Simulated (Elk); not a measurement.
# Bands of EuZnGe in the lowest magnetic state tried

Aim: the bands and densities of states of EuZnGe in the lowest state of several starts.

Method: PBE with U = 6.00 eV on Eu f; all-electron APW+lo, Dirac cores, scalar-relativistic bands, in Elk 11.2.3 (patched build).

**1. Set-up**

It takes space group P6_3/mmc (No. 194, hexagonal). Conventional cell: a = 4.280 Å, b = 4.280 Å, c = 8.662 Å, α = 90.00°, β = 90.00°, γ = 120.00°. Nearest to Eu lie 6 Zn at 3.29 Å and 6 Ge at 3.29 Å. Nearest to Zn lie 3 Ge at 2.47 Å and 6 Eu at 3.29 Å. Nearest to Ge lie 3 Zn at 2.47 Å and 6 Eu at 3.29 Å. Farther neighbours are not listed.

The cell comes from a database of computed structures and need not be the stable phase.

**2. The magnetic state**

Bands and densities of states are read from a converged potential, so the magnetic state comes first.

This is the lowest of the starts that converged (ferro ++).

The last three numbers of an atom's line are a seed field in its sphere. It points against the wanted moment and shrinks by the factor reducebf each loop.

Contents of elk.in:

```
tasks
  0
  33
  73

xctype
  20

rgkmax
  7.0

nempty
  8

swidth
  0.003675

reducebf
  0.6

epsengy
  1e-05

maxscl
  100

lmaxi
  3

spinpol
  .true.

sppath
  './'

avec
  8.08823237606 0.00000000000 0.00000000000
  -4.04411618813 7.00461470946 0.00000000000
  0.00000000000 0.00000000000 16.36941387785

atoms
  3
  'Eu.in'
  2
  0.0000000000 0.0000000000 0.5000000000   0.000000 0.000000 -0.500000
  0.0000000000 0.0000000000 0.0000000000   0.000000 0.000000 -0.500000
  'Zn.in'
  2
  0.6666666700 0.3333333300 0.7500000000   0.000000 0.000000 0.000000
  0.3333333300 0.6666666700 0.2500000000   0.000000 0.000000 0.000000
  'Ge.in'
  2
  0.6666666700 0.3333333300 0.2500000000   0.000000 0.000000 0.000000
  0.3333333300 0.6666666700 0.7500000000   0.000000 0.000000 0.000000

ngridk
  10 10 6

dft+u
  1 1
  1 3 0.220496 0.000000

plot3d
  0 0 0
  1 0 0
  0 1 0
  0 0 1
  22 22 44
```

Command:

```
OMP_NUM_THREADS=4 elk
```

Numbers of over 12 decimals in the logs are rounded to 6 here.

What it wrote:

```text
Warning(init1): few empty states an atom for a second variation :    8.000000000
 they are its basis, with spin, DFT+U, afieldc (12 by default), in Hartree-Fock and RDMFT; 30 and more for pressures
Warning(gndstate): core states of species 2 leak from the muffin-tin :   0.1377121123E-03
Warning(gndstate): core states of species 3 leak from the muffin-tin :   0.5607234650E-03
Warning(gndstate): forces or DFT+U at lmaxo under 8 : 6
  [figures from our tests cut]: type lmaxo 8 and lmaxapw 10

--- INFO.OUT ---
┌─────────────────────────┐
│ Elk code version 11.2.3 │
└─────────────────────────┘

All units are atomic (Hartree, Bohr, etc.)

┌─────────────────────────────────────────────────┐
│ Ground-state run starting from atomic densities │
└─────────────────────────────────────────────────┘

Lattice vectors :
   8.088232376       0.000000000       0.000000000
  -4.044116188       7.004614709       0.000000000
   0.000000000       0.000000000       16.36941388

Species : 1 (Eu)
 parameters loaded from : Eu.in
 name : europium
 nuclear charge    :   -63.00000000
 electronic charge :    63.00000000
 atomic mass :    277013.4259
 muffin-tin radius :    2.800000000
 number of radial points in muffin-tin :   1393
 inner part over the whole radius :   0.9899008687E-02
 number on inner part of muffin-tin    :    997
 approximate nuclear radius :   0.9548609764E-04
 number of mesh points to nuclear radius :    510
 atomic positions (lattice), magnetic fields (Cartesian) :
  1 :   0.00000000  0.00000000  0.00000000    0.00000000  0.00000000 -0.50000000
  2 :   0.00000000  0.00000000  0.50000000    0.00000000  0.00000000 -0.50000000

Species : 2 (Zn)
 parameters loaded from : Zn.in
 name : zinc
 nuclear charge    :   -30.00000000
 electronic charge :    30.00000000
 atomic mass :    119233.3130
 muffin-tin radius :    2.309871546
 number of radial points in muffin-tin :    993
 inner part over the whole radius :   0.9955377718E-02
 number on inner part of muffin-tin    :    701
 approximate nuclear radius :   0.7484757725E-04
 number of mesh points to nuclear radius :    338
 atomic positions (lattice), magnetic fields (Cartesian) :
  1 :  -0.33333333  0.33333333  0.25000000    0.00000000  0.00000000  0.00000000
  2 :   0.33333333 -0.33333333 -0.25000000    0.00000000  0.00000000  0.00000000

Species : 3 (Ge)
 parameters loaded from : Ge.in
 name : germanium
 nuclear charge    :   -32.00000000
 electronic charge :    32.00000000
 atomic mass :    132414.6196
 muffin-tin radius :    2.309871546
 number of radial points in muffin-tin :    993
 inner part over the whole radius :   0.9861262872E-02
 number on inner part of muffin-tin    :    701
 approximate nuclear radius :   0.7637961215E-04
 number of mesh points to nuclear radius :    341
 atomic positions (lattice), magnetic fields (Cartesian) :
  1 :  -0.33333333  0.33333333 -0.25000000    0.00000000  0.00000000  0.00000000
  2 :   0.33333333 -0.33333333  0.25000000    0.00000000  0.00000000  0.00000000

Total number of atoms per unit cell :    6
Total muffin-tin volume :    390.4008566
 ratio of muffin-tin to unit cell volume :   0.4209589627

Spin treatment :
 spin-polarised
 global magnetic field (Cartesian) :    0.000000000       0.000000000       0.000000000
 collinear magnetisation in z-direction

Number of Bravais lattice symmetries :   24
Number of crystal symmetries         :   24
Crystal has inversion symmetry
Real symmetric eigensolver will be used

k-point grid :     10    10     6
k-point offset :    0.000000000       0.000000000       0.000000000
k-point set is reduced with full crystal symmetry group
Total number of k-points :       56

Muffin-tin radius times maximum |G+k| :    7.000000000
 using average radius
Maximum |G+k| for APW functions       :    2.830286674
Maximum (1/2)|G+k|²                   :    4.005261328
Maximum |G| for potential and density :    12.00000000
Constant for pseudocharge density :    8
 order of it for each species :   15  15  15
 order of it for pair densities of each species (exact exchange by exxq0 0: 15) :   13   8   8
Radial integration step length :    1

G-vector grid sizes :     32    32    63
Number of G-vectors :    27087

Maximum angular momentum used for
 APW functions            :    8
 outer part of muffin-tin :    6
 inner part of muffin-tin :    3

Number of empty states         :     48
Total number of valence states :    196
Total number of core states    :    152

Third-order local-orbitals added for an l without core states : T
Total number of local-orbitals :    152

Exchange-correlation functional :     20     0     0
 Perdew-Burke-Ernzerhof, Phys. Rev. Lett. 77, 3865 (1996)
 gradient requirement :    1
 generalised gradient approximation (GGA)

DFT+U calculation
 fully localised limit (FLL)
 see Phys. Rev. B 52, R5467 (1995)
 species : 1 (Eu), l = 3, U =   0.22049600, J =   0.00000000

Smearing type :    3
 Fermi-Dirac
Smearing width :   0.3675000000E-02
Effective electronic temperature (K) :    1160.473216

Mixing type :    3
 Broyden mixing, J. Phys. A: Math. Gen. 17, L317 (1984)

Kohn-Sham potential initialised from atomic data

┌──────────────────────────────┐
│ Self-consistent loop started │
└──────────────────────────────┘

┌─────────────────┐
│ Loop number : 1 │
└─────────────────┘

Energies :
 Fermi                       :     0.190688
 sum of occupied eigenvalues :     -17845.896374255
 electron kinetic            :      31470.626691617
 core electron kinetic       :      30436.203640223
 Coulomb                     :     -60179.495666003
 Coulomb potential           :     -48470.316501512
 nuclear-nuclear             :     -2978.2083928005
 electron-nuclear            :     -65994.226756468
 Hartree                     :      8792.9394832654
 Madelung                    :     -35944.337415247
 xc potential                :     -845.47205167441
 xc effective B-field        :    -0.613132
 external B-field            :      0.000000
 exchange                    :     -771.01572330326
 correlation                 :     -13.143052617807
 DFT+U                       :     0.725987
 electron entropic           :    -0.26808420228908E-01
 total energy                :     -29492.328571480
 (external B-field energy excluded from total)

Density of states at Fermi energy :    652.4407869
 (states/Hartree/unit cell)

Estimated indirect band gap :   0.1906695759E-04
 from k-point 7 to k-point 16
Estimated direct band gap   :   0.2617967145E-03
 at k-point 11

Charges :
 core                        :    152.0000000
 valence                     :    98.00000000
 interstitial                :    11.80202320
 muffin-tins (core leakage)
  species : 1 (Eu)
   atom 1                    :    59.52393491     (  0.1924931639E-04)
   atom 2                    :    59.52393491     (  0.1924931639E-04)
  species : 2 (Zn)
   atom 1                    :    28.87584867     (  0.1464907088E-03)
   atom 2                    :    28.87584867     (  0.1464907088E-03)
  species : 3 (Ge)
   atom 1                    :    30.69920482     (  0.5712337711E-03)
   atom 2                    :    30.69920482     (  0.5712337711E-03)
 total in muffin-tins        :    238.1979768
 total calculated charge     :    249.9981537
 total charge                :    250.0000000
 error                       :   0.1846294248E-02

Moments :
 interstitial                :   0.4688693323
 muffin-tins
  species : 1 (Eu)
   atom 1                    :    4.904950955
   atom 2                    :    4.904950955
  species : 2 (Zn)
   atom 1                    :   0.1207335584E-01
   atom 2                    :   0.1207335584E-01
  species : 3 (Ge)
   atom 1                    :  -0.7677998457E-02
   atom 2                    :  -0.7677998457E-02
 total in muffin-tins        :    9.818692625
 total moment                :    10.28756196

[... earlier loops left out ...]

┌──────────────────┐
│ Loop number : 45 │
└──────────────────┘

Energies :
 Fermi                       :     0.219779
 sum of occupied eigenvalues :     -17827.954010168
 electron kinetic            :      31544.771453907
 core electron kinetic       :      30435.001868426
 Coulomb                     :     -60251.354970657
 Coulomb potential           :     -48341.759644009
 nuclear-nuclear             :     -2978.2083928005
 electron-nuclear            :     -66266.660131069
 Hartree                     :      8993.5135532118
 Madelung                    :     -36080.475148653
 xc potential                :     -1029.7426993503
 xc effective B-field        :     -1.223121
 external B-field            :      0.000000
 exchange                    :     -777.15247074239
 correlation                 :     -13.170772222781
 DFT+U                       :      1.483363
 electron entropic           :    -0.17679357731515E-02
 total energy                :     -29495.425164894
 (external B-field energy excluded from total)

Density of states at Fermi energy :    37.57597873
 (states/Hartree/unit cell)

Estimated indirect band gap :   0.9394963060E-03
 from k-point 10 to k-point 38
Estimated direct band gap   :   0.7198396821E-02
 at k-point 34

Charges :
 core                        :    152.0000000
 valence                     :    98.00000000
 interstitial                :    9.268937503
 muffin-tins (core leakage)
  species : 1 (Eu)
   atom 1                    :    61.15563439     (  0.1884651404E-04)
   atom 2                    :    61.15563439     (  0.1884651404E-04)
  species : 2 (Zn)
   atom 1                    :    28.82241695     (  0.1377121123E-03)
   atom 2                    :    28.82241695     (  0.1377121123E-03)
  species : 3 (Ge)
   atom 1                    :    30.38747991     (  0.5607234650E-03)
   atom 2                    :    30.38747991     (  0.5607234650E-03)
 total in muffin-tins        :    240.7310625
 total calculated charge     :    249.9985671
 total charge                :    250.0000000
 error                       :   0.1432920287E-02

Moments :
 interstitial                :   0.3593450267
 muffin-tins
  species : 1 (Eu)
   atom 1                    :    6.951745868
   atom 2                    :    6.951745868
  species : 2 (Zn)
   atom 1                    :  -0.3316825513E-02
   atom 2                    :  -0.3316825513E-02
  species : 3 (Ge)
   atom 1                    :  -0.5248883574E-01
   atom 2                    :  -0.5248883574E-01
 total in muffin-tins        :    13.79188041
 total moment                :    14.15122544

┌──────────────────────────────┐
│ Self-consistent loop stopped │
└──────────────────────────────┘

Warning : core states of species 2 leak from the muffin-tin :   0.1377121123E-03

Warning : core states of species 3 leak from the muffin-tin :   0.5607234650E-03

Warning : forces or DFT+U at lmaxo under 8 : 6

Wrote STATE.OUT
```

It took 32 min on 4 threads of Arm Neoverse V1, shared host; peak memory 0.79 GiB.

Spin moment in the muffin-tin sphere by atom:

```csv
atom,spin moment in the muffin-tin sphere (μB)
Eu1,6.95
Eu2,6.95
Zn3,0.00
Zn4,0.00
Ge5,-0.05
Ge6,-0.05
```

Read from the output:

```yaml
density_of_states_at_the_fermi_level: 1.381 states/eV/cell
moment_between_the_spheres: 0.3593 μB
magnetization: 14.15 μB
final_state: ferromagnetic
```

**3. Bands and density of states**

The potential is kept. Point names follow a standard table for this cell's lattice and can differ from other conventions. The density of states is interpolated from the levels on the mesh (so its value at the Fermi level can differ from the smeared one of the ground-state run), and the bands are solved anew along a path of special points.

Changes to elk.in since step 2:

```diff
@@ -1,5 +1,5 @@
 tasks
-  0
-  33
-  73
+  10
+  20
+  15
 
@@ -44,4 +44,4 @@
   2
-  0.0000000000 0.0000000000 0.5000000000   0.000000 0.000000 -0.500000
-  0.0000000000 0.0000000000 0.0000000000   0.000000 0.000000 -0.500000
+  0.0000000000 0.0000000000 0.5000000000   0.000000 0.000000 -0.000500
+  0.0000000000 0.0000000000 0.0000000000   0.000000 0.000000 -0.000500
   'Zn.in'
@@ -62,7 +62,14 @@
 
-plot3d
-  0 0 0
-  1 0 0
-  0 1 0
-  0 0 1
-  22 22 44
+wplot
+  300 60 1
+  -0.35000 0.25000
+
+plot1d
+  7 84
+  0.00000000 0.00000000 0.00000000
+  0.50000000 0.00000000 0.00000000
+  0.33333333 0.33333333 0.00000000
+  0.00000000 0.00000000 0.00000000
+  0.00000000 0.00000000 0.50000000
+  0.50000000 0.00000000 0.50000000
+  0.33333333 0.33333333 0.50000000
```

Command:

```
OMP_NUM_THREADS=4 elk
```

What it wrote:

```text
┌─────────────────────────────────┐
│ Elk code version 11.2.3 started │
└─────────────────────────────────┘

Info(readinput): the functional depends on the density's gradient
 muffin-tin radial points multiplied by    2.00000
 (not where nrmtscf is given)

┌───────────────────┐
│ Current task : 10 │
└───────────────────┘
Info(checkmt): changed muffin-tin radius of species 2 (Zn) from   2.4000 to   2.3099
Info(checkmt): changed muffin-tin radius of species 3 (Ge) from   2.4000 to   2.3099

Info(findsymcrys): atomic basis shift (lattice) :
   0.000000000       0.000000000      0.5000000000
See GEOMETRY.OUT for new atomic positions

Info(writedos):
 Total density of states written to TDOS.OUT

 Partial density of states written to PDOS_Sss_Aaaaa.OUT
 for all species and atoms

 Spin-quantisation axis :    0.000000000       0.000000000       1.000000000

 Eigenvalues of a random matrix symmetrised with the site
 symmetries in the Yₗₘ basis written to ELMIREP.OUT for all
 species and atoms. Degenerate eigenvalues correspond to
 irreducible representations of each site symmetry group

 Interstitial density of states written to IDOS.OUT

 Fermi energy is at zero in plots

 DOS units are states/Hartree/unit cell

┌───────────────────┐
│ Current task : 20 │
└───────────────────┘

Info(bandstr):
 Band structure plot written to BAND.OUT

 Fermi energy is at zero in plot

 Vertex location lines written to BANDLINES.OUT

┌───────────────────┐
│ Current task : 15 │
└───────────────────┘

Warning(init1): few empty states an atom for a second variation :    8.000000000
 they are its basis, with spin, DFT+U, afieldc (12 by default), in Hartree-Fock and RDMFT; 30 and more for pressures

Info(writelsj):
 muffin-tin L, S and J expectation values written to LSJ.OUT

┌──────────────────┐
│ Elk code stopped │
└──────────────────┘
```

The job ended after 3.5 min (4 threads; peak memory 1 GiB; 13 min of CPU time).

Electronic bands along the path, in eV, zero at the Fermi level; # counts the bands kept:

```csv
point,#31,#32,#33,#34,#63,#64,#65,#66
Γ,0.34,0.91,0.91,1.29,-0.26,-0.15,0.68,0.68
0.47 of the way,-0.50,-0.42,0.54,1.01,-2.51,-0.80,-0.54,-0.38
M,-0.88,-0.70,-0.18,-0.09,-1.64,-1.12,-0.94,-0.66
halfway,-1.16,-0.91,0.10,1.44,-2.38,-1.87,-0.91,-0.67
K,-0.90,-0.90,0.81,0.81,-3.36,-2.05,-0.66,-0.66
halfway,-1.20,-0.51,0.71,1.09,-2.35,-1.38,-1.20,-0.44
Γ,0.34,0.91,0.91,1.29,-0.26,-0.15,0.68,0.68
halfway,0.57,0.57,1.27,1.33,-0.16,-0.16,0.48,0.48
A,0.06,0.06,1.39,1.39,0.11,0.11,0.11,0.11
0.53 of the way,-0.74,-0.74,0.81,0.81,-1.49,-1.49,-0.78,-0.78
L,-0.84,-0.84,0.06,0.06,-1.32,-1.32,-0.66,-0.66
0.45 of the way,-0.79,-0.79,0.20,0.20,-2.08,-2.08,-0.61,-0.61
H,-0.70,-0.70,0.26,0.26,-2.77,-2.77,-0.54,-0.54
```

The density of states has structure finer than the step of the table below, so its rows give means over 0.5 eV, whole bins alone (the curve runs from -9.52 to 6.75 eV). Peaks (eV: height): up -7.18: 43.1, -1.74: 68.3; down -7.18: 42.7; Eu1 f up -1.74: 33.0; Eu1 f down 6.42: 0.0761; Zn3 d up -7.18: 20.6.

Density of states against energy, zero at the Fermi level; means over each step; 7 of 8 lines; values in states/eV/cell:

```csv
energy (eV),up,down,Eu1 f up,Eu1 f down,Zn3 d up,Zn3 d down,Ge5 p up
-9.0,1.34,1.31,6.2e-4,3.3e-4,0.0857,0.0876,0.00156
-8.5,2.29,2.39,0.00184,0.00101,0.273,0.294,0.00189
-8.0,0,0,0,0,0,0,0
-7.5,3.70,3.76,5.4e-4,2.2e-4,1.74,1.77,0.0236
-7.0,14.7,14.5,0.00285,0.00113,6.87,6.76,0.0351
-6.5,1.55,1.78,5.4e-4,2.3e-4,0.545,0.622,0.00289
-6.0,0,0,0,0,0,0,0
-5.5,0.0343,0.00304,0,0,4.5e-4,3.1e-5,0.00225
-5.0,0.987,0.614,0.00338,3.7e-4,0.0127,0.00757,0.0644
-4.5,0.985,1.16,0.00667,0.00121,0.0159,0.0165,0.0655
-4.0,0.585,0.647,0.00685,8.8e-4,0.0122,0.0125,0.0386
-3.5,0.669,0.502,0.0106,7.0e-4,0.0114,0.0101,0.0453
-3.0,0.658,0.660,0.0215,7.9e-4,0.00836,0.00955,0.0510
-2.5,1.42,0.686,0.126,8.5e-4,0.0115,0.00713,0.110
-2.0,13.7,1.57,5.88,0.00174,0.0185,0.0136,0.192
-1.5,16.3,1.58,7.36,0.00258,0.0177,0.0149,0.140
-1.0,3.00,2.01,0.229,0.00348,0.0316,0.0238,0.291
-0.5,1.39,2.30,0.0686,0.00437,0.0175,0.0301,0.159
0.0,0.955,0.237,0.0124,0.00101,0.00668,0.00471,0.0367
0.5,1.55,0.972,0.0136,0.00107,0.0127,0.00454,0.0328
1.0,1.10,1.45,0.0107,0.00295,0.0128,0.0120,0.0323
1.5,0.637,1.09,0.00591,0.00382,0.00841,0.0132,0.0165
2.0,1.33,0.726,0.0127,0.00377,0.0212,0.0103,0.0417
2.5,1.83,1.79,0.0173,0.0130,0.0265,0.0292,0.0643
3.0,1.77,1.58,0.0143,0.0145,0.0229,0.0216,0.0608
3.5,2.04,1.44,0.0131,0.0132,0.0223,0.0199,0.0488
4.0,2.72,1.64,0.0141,0.0183,0.0275,0.0197,0.0551
4.5,3.06,2.25,0.0131,0.0260,0.0266,0.0272,0.0725
5.0,3.64,2.51,0.0109,0.0340,0.0273,0.0296,0.0799
5.5,2.84,3.00,0.0110,0.0426,0.0244,0.0306,0.0951
6.0,2.11,3.35,0.0116,0.0482,0.0213,0.0267,0.0950
```

**4. Results**

```json
{
 "state": "ferromagnetic",
 "largest moment": "6.95 μB"
}
```

What this shows: Right at the Fermi level (the table gives means over its steps) the density of states is 0.86 states/eV a cell for spin up and 0.23 for spin down. The state is the lowest of the starts that converged. These are Kohn–Sham levels without spin–orbit coupling. The f shell is half filled, so the spin-only picture is fair.

[Logs and program files are shortened in this print: banners, set-up blocks, solver, clock and traceback lines can be left out without a mark of their own.]

[Logs are printed without paths, hosts, clocks, repeated set-up lines and the standing remarks that a program may print on its own settings, such as how far it seeks lower states.]

[Hosts, paths, dates, database ids (printed as entryN), source tags and the programs' standing remarks are cut or masked in the printed files.]

[Where a cell is said to come from a database of computed structures, the database is the Materials Project.]
